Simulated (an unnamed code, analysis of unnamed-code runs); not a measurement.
**Does Tl_Zn go to the (100) surface of ZnF2?**

How does the energy of Tl_Zn change with depth under the (100) face of ZnF2? Model: a cell of 72 host atoms with 1 Zn taken out and 1 Tl put in, a symmetric slab with vacuum.

Main program and level: unnamed code; plane-wave PAW DFT, PBE; a slab with vacuum, neutral defects.

### Step 1. The starting structure

The cell holds 72 atoms: 23 Zn, 48 F and 1 Tl. Cell: a = 9.399 Å, b = 9.406 Å, c = 22.000 Å, α = 90.0°, β = 90.0°, γ = 90.0°. It derives from ZnF2 (space group P4_2/mnm), repeated 3×2×1. Vacuum lies along c. Nearest the centre at fractional (0.667, 0.487, 0.667): Tl40 at 0.00 Å, F58 at 1.95 Å, F34 at 1.95 Å, F33 at 2.04 Å, F48 at 2.11 Å, F72 at 2.11 Å, Zn64 at 3.13 Å, Zn16 at 3.13 Å.

As a file:

```xyz
72
Lattice="0.0000 9.3987 0.0000 -9.4059 0.0000 0.0000 0.0000 0.0000 22.0000" Properties=species:S:1:pos:R:3
Zn   -2.2272    1.5729    7.3067
Zn    0.0825    3.1394    9.7677
Zn   -2.2698    1.5735   12.2230
Zn    0.1223    3.1353   14.6845
F    -3.3589    3.1402    8.1576
F    -3.6386    1.5737   10.6645
F    -1.6410    3.1392    6.2995
F    -0.9379    1.5732    8.8855
F    -3.2909    3.1395   13.1053
F    -3.9931    1.5711   15.6925
F    -1.2866    3.1401   11.3260
F    -1.0085    1.5726   13.8329
Zn   -6.9317    1.5753    7.3054
Zn   -4.6216    3.1404    9.7661
Zn   -6.9719    1.5724   12.2246
Zn   -4.5791    3.1377   14.6846
F    -8.0617    3.1400    8.1586
F    -8.3409    1.5730   10.6665
F    -6.3476    3.1424    6.2972
F    -5.6413    1.5741    8.8834
F    -7.9925    3.1382   13.1072
F    -8.6985    1.5680   15.6928
F    -5.9897    3.1393   11.3255
F    -5.7099    1.5720   13.8336
Zn   -2.2275    4.7058    7.3068
Zn    0.0821    6.2724    9.7679
Zn   -2.2703    4.7062   12.2235
Zn    0.1220    6.2683   14.6844
F    -3.3589    6.2730    8.1578
F    -3.6389    4.7065   10.6649
F    -1.6424    6.2720    6.2989
F    -0.9382    4.7059    8.8854
F    -3.2906    6.2727   13.1056
F    -3.9932    4.7039   15.6922
F    -1.2874    6.2726   11.3254
F    -1.0089    4.7055   13.8331
Zn   -6.9326    4.7082    7.3056
Zn   -4.6215    6.2732    9.7663
Zn   -6.9723    4.7053   12.2245
Tl   -4.5793    6.2705   14.6845
F    -8.0621    6.2733    8.1593
F    -8.3410    4.7059   10.6663
F    -6.3511    6.2750    6.2956
F    -5.6416    4.7071    8.8832
F    -7.9928    6.2714   13.1071
F    -8.6980    4.7008   15.6922
F    -5.9898    6.2723   11.3256
F    -5.7106    4.7052   13.8337
Zn   -2.2275    7.8388    7.3068
Zn    0.0827    9.4052    9.7677
Zn   -2.2700    7.8393   12.2230
Zn    0.1224    9.4011   14.6847
F    -3.3586    9.4061    8.1579
F    -3.6387    7.8396   10.6646
F    -1.6419    9.4048    6.2989
F    -0.9381    7.8390    8.8852
F    -3.2905    9.4054   13.1053
F    -3.9929    7.8365   15.6924
F    -1.2869    9.4057   11.3254
F    -1.0081    7.8386   13.8321
Zn   -6.9326    7.8411    7.3056
Zn   -4.6215    9.4061    9.7662
Zn   -6.9720    7.8383   12.2246
Zn   -4.5783    9.4033   14.6849
F    -8.0619    9.4061    8.1585
F    -8.3413    7.8387   10.6666
F    -6.3476    9.4078    6.2972
F    -5.6414    7.8397    8.8830
F    -7.9923    9.4041   13.1076
F    -8.7003    7.8336   15.6937
F    -5.9900    9.4051   11.3252
F    -5.7102    7.8381   13.8338
```

The cell's shortest repeat is 9.4 Å.

### Step 2. The clean slab

The slab is cut stoichiometric, symmetric and without a dipole, at the in-plane lattice of the database's bulk structure, and all its atoms relax. Miller indices refer to pymatgen's conventional standard cell, whose axes can be ordered otherwise than in the space-group symbol.

slab/input.yaml reads:

```yaml
crystal:
  lattice:
    - [0.0, 3.13289, 0.0]
    - [-4.702944, 0.0, 0.0]
    - [0.0, 0.0, 22.0]
  atoms:
    - { symbol: Zn, position: [0.5, 0.5, 0.3396724] }
    - { symbol: Zn, position: [1.0, 0.0, 0.4465575] }
    - { symbol: Zn, position: [0.5, 0.5, 0.5534425] }
    - { symbol: Zn, position: [1.0, 0.0, 0.6603276] }
    - { symbol: F, position: [1.0, 0.6968616, 0.3817555] }
    - { symbol: F, position: [0.5, 0.8031384, 0.4886406] }
    - { symbol: F, position: [1.0, 0.3031384, 0.2975892] }
    - { symbol: F, position: [0.5, 0.1968616, 0.4044743] }
    - { symbol: F, position: [1.0, 0.6968616, 0.5955257] }
    - { symbol: F, position: [0.5, 0.8031384, 0.7024108] }
    - { symbol: F, position: [1.0, 0.3031384, 0.5113594] }
    - { symbol: F, position: [0.5, 0.1968616, 0.6182445] }
basis:
  ecutwfc: 420
  xc_grid: 2
hamiltonian:
  xc: pbe
  pseudopotentials: { kind: paw, paw: { folder: soft_1 } }
kpoints:
  mp_grid: { grid: [6, 4, 1] }
scf:
  occupations: { method: fermi_dirac, width: 0.01 }
  max_iter: 100
relax:
  f_tol: 0.01
  max_steps: 100
  random_displacement: { amplitude: 0.03, seed: 6383 }
output:
  forces: true
  eigenvalues: true
```

The run is started by

```bash
> dft run input.yaml --threads 32 --pin off --max-ram 84787MiB --backend cuda --events-out ev --progress --plain --runs-dir out --max-vram 78GiB
```

Numbers of over 12 decimals in the logs are rounded to 6 here.

Output:

```text
[...]
Engine: dft, aarch64-unknown-linux-gnu
[...]
Pseudopotential: Zn, paw, valence charge 12, recommended cutoff 420 eV (normal), soft_1/Zn.paw
Pseudopotential: F, paw, valence charge 7, recommended cutoff 420 eV (normal), soft_1/F.paw
Functional definition: PBE
[...]
Crystal: 12 atoms, lattice volume = 324.144 Å³
Basis set: ecut = 420 eV, 6333 PW (Γ), exchange–correlation on 48×64×300 points (8 copies of the dense FFT grid, shifted against one another)
Bands: 64, of which v1, the nominal top of the filled ones, is band 52 counted from 1 (51 counted from 0)
[...]
k-points: 14 of 24 (time reversal used)
[...]
Functional: x = pbe(κ = 0.804, μ = 0.219515), c = pbe(β = 0.066725)
SCF iter   1: F=—  HF=-19753.397540 eV  |F-HF|=—  |Δ(HF+E_count)|=         —  Δρ=8.12e-2  dr2=1.99e1  ethr=3.10e-3  ⟨swp⟩=7.3  Hψ=3749  notcnv=0  defer=12
[...]
SCF iter   6: F=-19747.452294 eV  HF=-19747.452292 eV  |F-HF|=2.21e-6  |Δ(HF+E_count)|=   1.97e-5  Δρ=4.70e-5  dr2=3.65e-6  ethr=9.26e-8  ⟨swp⟩=14.4  Hψ=4881  notcnv=0
SCF 2 converged in 6 iterations: F = -19747.452294 eV  dr2 = 3.65e-6
[...]
SCF 6 converged in 5 iterations: F = -19747.680708 eV  dr2 = 6.45e-8
relax step   6: F+E_penalty+E_count = -19747.68070758 eV  Δ(F+E_penalty+E_count) = -4.046e-4 eV  max|allowed force component| = 8.605e-3 eV/Å  Δτ_max = 0.0074 Å  (5 SCF iters, accepted)
SCF converged after 5 iterations
[...]
--- Forces (eV/Å), atoms counted from 1 ---
[...]
--- Band table (eV; the first three rows and the last of 14) ---
[...]
--- Relaxed structure (6 steps of the walk, 6 accepted, 0 SCFs on fresh bases) ---
[...]
```

Run time: 4 s. Hardware: 1 × NVIDIA GB200 with 32 threads of Arm Neoverse V2, shared host; peak memory 1.1 GiB.

Step by step:

```
step  energy less that of the first step (eV)  largest force component (eV/Å)
   1                                   0.0000                          1.4242
   2                                  -0.3183                          0.9790
   3                                  -0.5356                          0.1773
   4                                  -0.5442                          0.0487
   5                                  -0.5464                          0.0255
   6                                  -0.5468                          0.0086
```

The atoms that moved most (Å, from the sites as typed, ahead of the random displacement, the mean shift of all atoms taken out):

```
atom      dx      dy      dz  length
 F10  -0.226   0.001   0.246   0.334
  F7  -0.225  -0.001  -0.246   0.334
 F12  -0.086   0.001   0.233   0.249
  F5  -0.086  -0.001  -0.233   0.249
 Zn1   0.119  -0.001  -0.162   0.200
 Zn4   0.118   0.001   0.162   0.200
  F6   0.133   0.000  -0.078   0.154
 F11   0.133   0.000   0.078   0.154
```

With the common shift taken out, atoms move by up to 0.33 Å from the bulk-cut sites, and by up to 0.25 Å along the normal.

On a dense mesh the slab's energy differs by under 1 meV an atom, so the sampling is kept; the layers are compared at one sampling, where most of this error should cancel, which was not tested.

### Step 3. Does the supercell reconstruct?

The clean supercell is relaxed from displaced atoms, since a reconstruction that only the larger cell allows would otherwise be counted to the defect.

pristine.relax/input.yaml reads:

```yaml
crystal:
  lattice:
    - [0.0, 9.39867, 0.0]
    - [-9.405888, 0.0, 0.0]
    - [0.0, 0.0, 22.0]
  atoms:
    - { symbol: Zn, position: [0.16721571, 0.23684257, 0.33211365] }
    - { symbol: Zn, position: [0.33396997, -0.00876836, 0.44396714] }
    - { symbol: Zn, position: [0.16737716, 0.24123183, 0.55561818] }
    - { symbol: Zn, position: [0.3341292, -0.01315598, 0.66746983] }
[... 62 atom lines left out ...]
    - { symbol: F, position: [1.00054914, 0.67497802, 0.28620769] }
    - { symbol: F, position: [0.83394518, 0.59969742, 0.40378491] }
    - { symbol: F, position: [1.00072982, 0.8496966, 0.59580108] }
    - { symbol: F, position: [0.83413448, 0.92498513, 0.71337694] }
    - { symbol: F, position: [1.00069425, 0.63687264, 0.5147139] }
    - { symbol: F, position: [0.83410247, 0.60702574, 0.62863753] }
basis:
  ecutwfc: 420
  xc_grid: 2
hamiltonian:
  xc: pbe
  pseudopotentials: { kind: paw, paw: { folder: soft_1 } }
kpoints:
  mp_grid: { grid: [2, 2, 1] }
scf:
  occupations: { method: fermi_dirac, width: 0.01 }
  max_iter: 80
output:
  forces: true
relax:
  f_tol: 0.015
  max_steps: 80
  random_displacement: { amplitude: 0.05, seed: 6392 }
```

Output:

```text
[...]
Crystal: 72 atoms, lattice volume = 1944.862 Å³
Basis set: ecut = 420 eV, 37993 PW (Γ), exchange–correlation on 128×128×300 points (8 copies of the dense FFT grid, shifted against one another)
Bands: 384, of which v1, the nominal top of the filled ones, is band 312 counted from 1 (311 counted from 0)
[...]
k-points: 4
[...]
relax step   1: F+E_penalty+E_count = -118485.40165624 eV  Δ(F+E_penalty+E_count) = +0.000e0 eV  max|allowed force component| = 1.042e0 eV/Å  Δτ_max = 0.0000 Å  (10 SCF iters, dr2 threshold 5.63e-6 eV [...]
[...]
SCF iter   2: F=—  HF=-118485.799939 eV  |F-HF|=—  |Δ(HF+E_count)|=   2.92e-2  Δρ=1.30e-3  dr2=2.62e-2  ethr=1.74e-5  ⟨swp⟩=2.5  Hψ=2368  notcnv=0  defer=263
[...]
SCF iter   6: F=-118485.792746 eV  HF=-118485.792744 eV  |F-HF|=1.68e-6  |Δ(HF+E_count)|=   1.64e-5  Δρ=1.55e-5  dr2=2.43e-6  ethr=1.09e-8  ⟨swp⟩=4.0  Hψ=5079  notcnv=0
SCF 2 converged in 6 iterations: F = -118485.792746 eV  dr2 = 2.43e-6
[...]
SCF 5 converged in 7 iterations: F = -118486.084358 eV  dr2 = 1.06e-8
[...]
relax step   5: F+E_penalty+E_count = -118486.08435799 eV  Δ(F+E_penalty+E_count) = -1.313e-3 eV  max|allowed force component| = 3.446e-3 eV/Å  Δτ_max = 0.0169 Å  (7 SCF iters, accepted)
SCF converged after 7 iterations
[...]
```

Run time: 4.7 s. Hardware: 1 × NVIDIA GB200 with 32 threads; peak memory 1.4 GiB; 20 s of CPU time.

Atoms end at most 0.01 Å from the small cell's positions, so the small cell's structure is at least a local minimum.

### Step 4. The defect, layer by layer

Each layer's defect is relaxed from random displacements. Layer 1 is shown in full.

layer1_M1.relax/input.yaml reads:

```yaml
crystal:
  lattice:
    - [0.0, 9.39867, 0.0]
    - [-9.405888, 0.0, 0.0]
    - [0.0, 0.0, 22.0]
  atoms:
    - { symbol: Zn, position: [0.16735418, 0.23678335, 0.33212277] }
    - { symbol: Zn, position: [0.33402762, -0.00877143, 0.44398599] }
    - { symbol: Zn, position: [0.16741284, 0.24132002, 0.5555887] }
    - { symbol: Zn, position: [0.33359309, -0.01300707, 0.66747578] }
    - { symbol: F, position: [0.33411571, 0.35710149, 0.37079988] }
    - { symbol: F, position: [0.16743575, 0.38683855, 0.48475174] }
    - { symbol: F, position: [0.33400815, 0.17446613, 0.28634247] }
    - { symbol: F, position: [0.16738476, 0.099713, 0.40388416] }
    - { symbol: F, position: [0.33403193, 0.34987235, 0.59569641] }
    - { symbol: F, position: [0.16716412, 0.42452911, 0.71329647] }
    - { symbol: F, position: [0.33410225, 0.13678373, 0.51481728] }
    - { symbol: F, position: [0.16731724, 0.10721867, 0.62876738] }
    - { symbol: Zn, position: [0.16761276, 0.73694803, 0.33206226] }
    - { symbol: Zn, position: [0.3341309, 0.49134719, 0.4439128] }
    - { symbol: Zn, position: [0.16730333, 0.7412263, 0.55566207] }
    - { symbol: Zn, position: [0.33384166, 0.48683493, 0.66748253] }
    - { symbol: F, position: [0.33409085, 0.85709217, 0.37084346] }
    - { symbol: F, position: [0.16736033, 0.88677781, 0.48484054] }
    - { symbol: F, position: [0.33434016, 0.67485736, 0.28623687] }
    - { symbol: F, position: [0.16748059, 0.59976561, 0.40379236] }
    - { symbol: F, position: [0.33390339, 0.84973355, 0.59578029] }
    - { symbol: F, position: [0.1668343, 0.92478993, 0.71330793] }
    - { symbol: F, position: [0.33401796, 0.6368046, 0.51479434] }
    - { symbol: F, position: [0.16725998, 0.6070553, 0.62879783] }
    - { symbol: Zn, position: [0.50068874, 0.23681736, 0.332128] }
    - { symbol: Zn, position: [0.66736712, -0.00872959, 0.44399584] }
    - { symbol: Zn, position: [0.50073273, 0.24137236, 0.55561217] }
    - { symbol: Zn, position: [0.66693268, -0.01297422, 0.66747215] }
    - { symbol: F, position: [0.66743426, 0.3571089, 0.37080851] }
    - { symbol: F, position: [0.50076307, 0.38687614, 0.48476718] }
    - { symbol: F, position: [0.667332, 0.17461081, 0.28631149] }
    - { symbol: F, position: [0.50069668, 0.09974137, 0.40388367] }
    - { symbol: F, position: [0.66739949, 0.34984415, 0.59570895] }
    - { symbol: F, position: [0.50048414, 0.42454366, 0.71328141] }
    - { symbol: F, position: [0.66739649, 0.13686964, 0.51479238] }
    - { symbol: F, position: [0.50065275, 0.10725829, 0.62877693] }
    - { symbol: Zn, position: [0.50094814, 0.73705389, 0.3320746] }
    - { symbol: Zn, position: [0.66745838, 0.49134271, 0.44392242] }
    - { symbol: Zn, position: [0.50063638, 0.74127055, 0.55565718] }
    - { symbol: Tl, position: [0.66717158, 0.48684986, 0.66747791] }
    - { symbol: F, position: [0.66746676, 0.85713265, 0.37087777] }
    - { symbol: F, position: [0.50069761, 0.88678773, 0.48482998] }
    - { symbol: F, position: [0.6676456, 0.67522368, 0.28616423] }
    - { symbol: F, position: [0.50082862, 0.59979407, 0.40378053] }
    - { symbol: F, position: [0.66726014, 0.84976693, 0.59577587] }
    - { symbol: F, position: [0.50016051, 0.92473868, 0.71328362] }
    - { symbol: F, position: [0.667364, 0.63680898, 0.51480015] }
    - { symbol: F, position: [0.5006252, 0.6071267, 0.6288031] }
    - { symbol: Zn, position: [0.83403181, 0.23682443, 0.33212562] }
    - { symbol: Zn, position: [1.00069958, -0.00879264, 0.44398531] }
    - { symbol: Zn, position: [0.83408083, 0.24133484, 0.55558954] }
    - { symbol: Zn, position: [1.00026348, -0.0130147, 0.66748811] }
    - { symbol: F, position: [1.00078586, 0.35707233, 0.37081299] }
    - { symbol: F, position: [0.83411319, 0.38685634, 0.48475278] }
    - { symbol: F, position: [1.00065752, 0.17456146, 0.28631189] }
    - { symbol: F, position: [0.83405568, 0.09973436, 0.4038733] }
    - { symbol: F, position: [1.00071446, 0.3498364, 0.5956972] }
    - { symbol: F, position: [0.83379107, 0.42451002, 0.71329123] }
    - { symbol: F, position: [1.00075011, 0.13682356, 0.5147896] }
    - { symbol: F, position: [0.83401178, 0.10717415, 0.62873119] }
    - { symbol: Zn, position: [0.83427574, 0.73704957, 0.33207174] }
    - { symbol: Zn, position: [1.00078866, 0.49134416, 0.44391801] }
    - { symbol: Zn, position: [0.83397895, 0.74123916, 0.55566273] }
    - { symbol: Zn, position: [1.00049763, 0.48675112, 0.66749407] }
    - { symbol: F, position: [1.00078835, 0.85710875, 0.37083971] }
    - { symbol: F, position: [0.83402654, 0.88681777, 0.48484613] }
    - { symbol: F, position: [1.00097656, 0.67485912, 0.28623804] }
    - { symbol: F, position: [0.83413157, 0.59976962, 0.40377144] }
    - { symbol: F, position: [1.00057406, 0.84971132, 0.59579802] }
    - { symbol: F, position: [0.83347743, 0.9249827, 0.71334888] }
    - { symbol: F, position: [1.00068252, 0.63683184, 0.51478153] }
    - { symbol: F, position: [0.83395841, 0.60708662, 0.62880818] }
basis:
  ecutwfc: 420
  xc_grid: 2
hamiltonian:
  xc: pbe
  pseudopotentials: { kind: paw, paw: { folder: soft_1 } }
kpoints:
  mp_grid: { grid: [2, 2, 1] }
magnetization:
  spin_polarized: true
  initial_magnetization: 1
  spin_locking: { lock_magnetization: hard }
scf:
  occupations: { method: fermi_dirac, width: 0.01 }
  max_iter: 100
output:
  forces: true
relax:
  f_tol: 0.03
  max_steps: 90
  random_displacement: { amplitude: 0.05, seed: 6384 }
```

Output:

```text
[...]
Crystal: 72 atoms, lattice volume = 1944.862 Å³
Basis set: ecut = 420 eV, 37993 PW (Γ), exchange–correlation on 128×128×300 points (8 copies of the dense FFT grid, shifted against one another)
Bands: 385, of which v1, the nominal top of the filled ones, is band 313 counted from 1 (312 counted from 0)
[...]
k-points: 4
[...]
SCF 1 converged in 9 iterations: F = -126608.038036 eV  dr2 = 2.96e-6
[...]
relax step   1: F+E_penalty+E_count = -126608.03803631 eV  Δ(F+E_penalty+E_count) = +0.000e0 eV  max|allowed force component| = 3.164e0 eV/Å  Δτ_max = 0.0000 Å  (9 SCF iters, dr2 threshold 2.25e-5 eV, [...]
[...]
SCF 6 converged in 10 iterations: F = -126611.282335 eV  dr2 = 1.56e-8
[...]
SCF 8 converged in 10 iterations: F = -126611.303978 eV  dr2 = 9.67e-9
[...]
SCF 9 converged in 9 iterations: F = -126611.305667 eV  dr2 = 2.59e-9
[...]
SCF converged after 9 iterations
[...]
```

Elapsed: 18 s, on 1 × NVIDIA GB200 with 32 threads; peak memory 1.6 GiB; 1.7 min of CPU time.

(Part 1 of 2 ends here.)

[Logs are printed without paths, hosts, clocks, repeated set-up lines and the standing remarks that a program may print on its own settings, such as how far it seeks lower states.]

[Hosts, paths, dates, database ids (printed as entryN), source tags and the programs' standing remarks are cut or masked in the printed files.]

[Maps of the electrostatic potential energy from the unnamed code leave out the sawtooth potential of an applied field or a dipole correction, so their vacuum need not be flat.]
